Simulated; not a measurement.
# Collinear magnetic orders of MnCuO2 (Crednerite)

A self-consistent run ends on one state, which hangs on the start. Several orders of MnCuO2 (Crednerite) are therefore started and their energies compared.

Main program and level: unnamed code; PBEsol with U = 4.8 eV on Cu d and U = 3.2 eV on Mn d; plane-wave spin-polarised DFT, collinear, default PAW files, self-consistent single point.

The database entry behind the starting cell differs from later determinations by our own check (a about 1 % short, old inner coordinates), so it need not match the best structure at ambient conditions.

**1. Starting point**

The structure is monoclinic, space group C2/m (No. 12). Conventional cell: a = 5.530 Å, b = 2.884 Å, c = 5.898 Å, α = 90.00°, β = 104.60°, γ = 90.00°. Nearest to Mn lie 6 O at 1.79 to 2.24 Å. Nearest to Cu lie 2 O at 2.04 Å. Nearest to O lie 3 Mn at 1.79 to 2.24 Å and 1 Cu at 2.04 Å. Farther neighbours and most contacts between anions are not listed.

**2. Run 1 (ferro ++)**

The first start has every moment pointing the same way.

input.yaml

```yaml
crystal:
  lattice:
    - [2.765, -1.442, 0.0]
    - [2.765, 1.442, 0.0]
    - [-1.4867050749, 0.0, 5.7075486875]
  atoms:
    - { symbol: Mn, position: [0.0, 0.0, 0.0], spin: 4.5 }
    - { symbol: Cu, position: [0.5, 0.5, 0.5], spin: 1.0 }
    - { symbol: O, position: [0.416, 0.416, 0.143] }
    - { symbol: O, position: [0.584, 0.584, 0.857] }
magnetization:
  spin_polarized: true
kpoints:
  mp_grid: { grid: [10, 10, 4] }
hamiltonian:
  xc: pbesol
  hubbard:
    sites:
      - { species: Cu, l: d, u_eff: 4.8 }
      - { species: Mn, l: d, u_eff: 3.2 }
scf:
  occupations: { method: fermi_dirac, width: 0.1 }
checkpoint:
  write: ground.run
  compress: false
  write_wavefunctions: false
  write_every: 100000
```

Run with:

```sh
$ dft run input.yaml --threads 2 --pin off --max-ram 5120MiB --backend cpu --events-out ev --progress --plain --runs-dir out
```

Then come: start 2: antiferro q=(0,1/2,1/2) +−+−; start 3: antiferro q=(1/2,1/2,1/2) +−+−; order 4, typed as antiferro q=(0,1/2,1/2) +−−+; run 5 (antiferro q=(0,1/2,0) +−+−); run 6 (antiferro q=(0,1/2,1/2) +−+−); run 7 (antiferro q=(1/2,1/2,1/2) +−+−); start 8: ferro ++; ranking. Settings of the main run: cutoff 420 eV, 10×10×4 k-mesh, Fermi-Dirac occupations, smearing width 0.1 eV, start orbitals atoms.

Q: Predict the largest site moment in that state.

Of the runs that finished, the antiferromagnetic state from the start «antiferro q=(0,1/2,1/2) +−−+» lies lowest, with moments up to 2.99 μB, 0.71 meV a magnetic atom below the next, another antiferromagnetic state. The two lowest states lie so close that the mesh, the functional or spin–orbit coupling could swap them.

- lowest state found: antiferromagnetic (started as antiferro q=(0,1/2,1/2) +−−+)
- largest site moment in that state: 2.99 μB
- net moment a cell in that state: 0 μB
- next state: antiferromagnetic, 0.706 meV a magnetic atom higher

Wall times in the study that this comes from, which may hold more runs than are used here (SCF, PBEsol+U, spin-polarised, MnCuO2, cutoff 420 eV), all on 2 threads of Arm Neoverse V1, shared host:

| atoms | k-mesh | runs | wall time |
| --- | --- | --- | --- |
| 4 | 10×10×4 | 2 | 22 to 29 s each |
| 8 | 9×5×4 | 3 | 67 to 70 s each |
| 8 | 9×9×9 | 2 | 3.8 to 4 min each |
| 8 | 10×5×4 | 1 | 2.2 min |

[Logs and program files are shortened in this print: banners, set-up blocks, solver, clock and traceback lines can be left out without a mark of their own.]

[Logs are printed without paths, hosts, clocks, repeated set-up lines and the standing remarks that a program may print on its own settings, such as how far it seeks lower states.]

[Hosts, paths, dates, database ids (printed as entryN), source tags and the programs' standing remarks are cut or masked in the printed files.]

[Where a cell is said to come from a database of computed structures, the database is the Materials Project.]
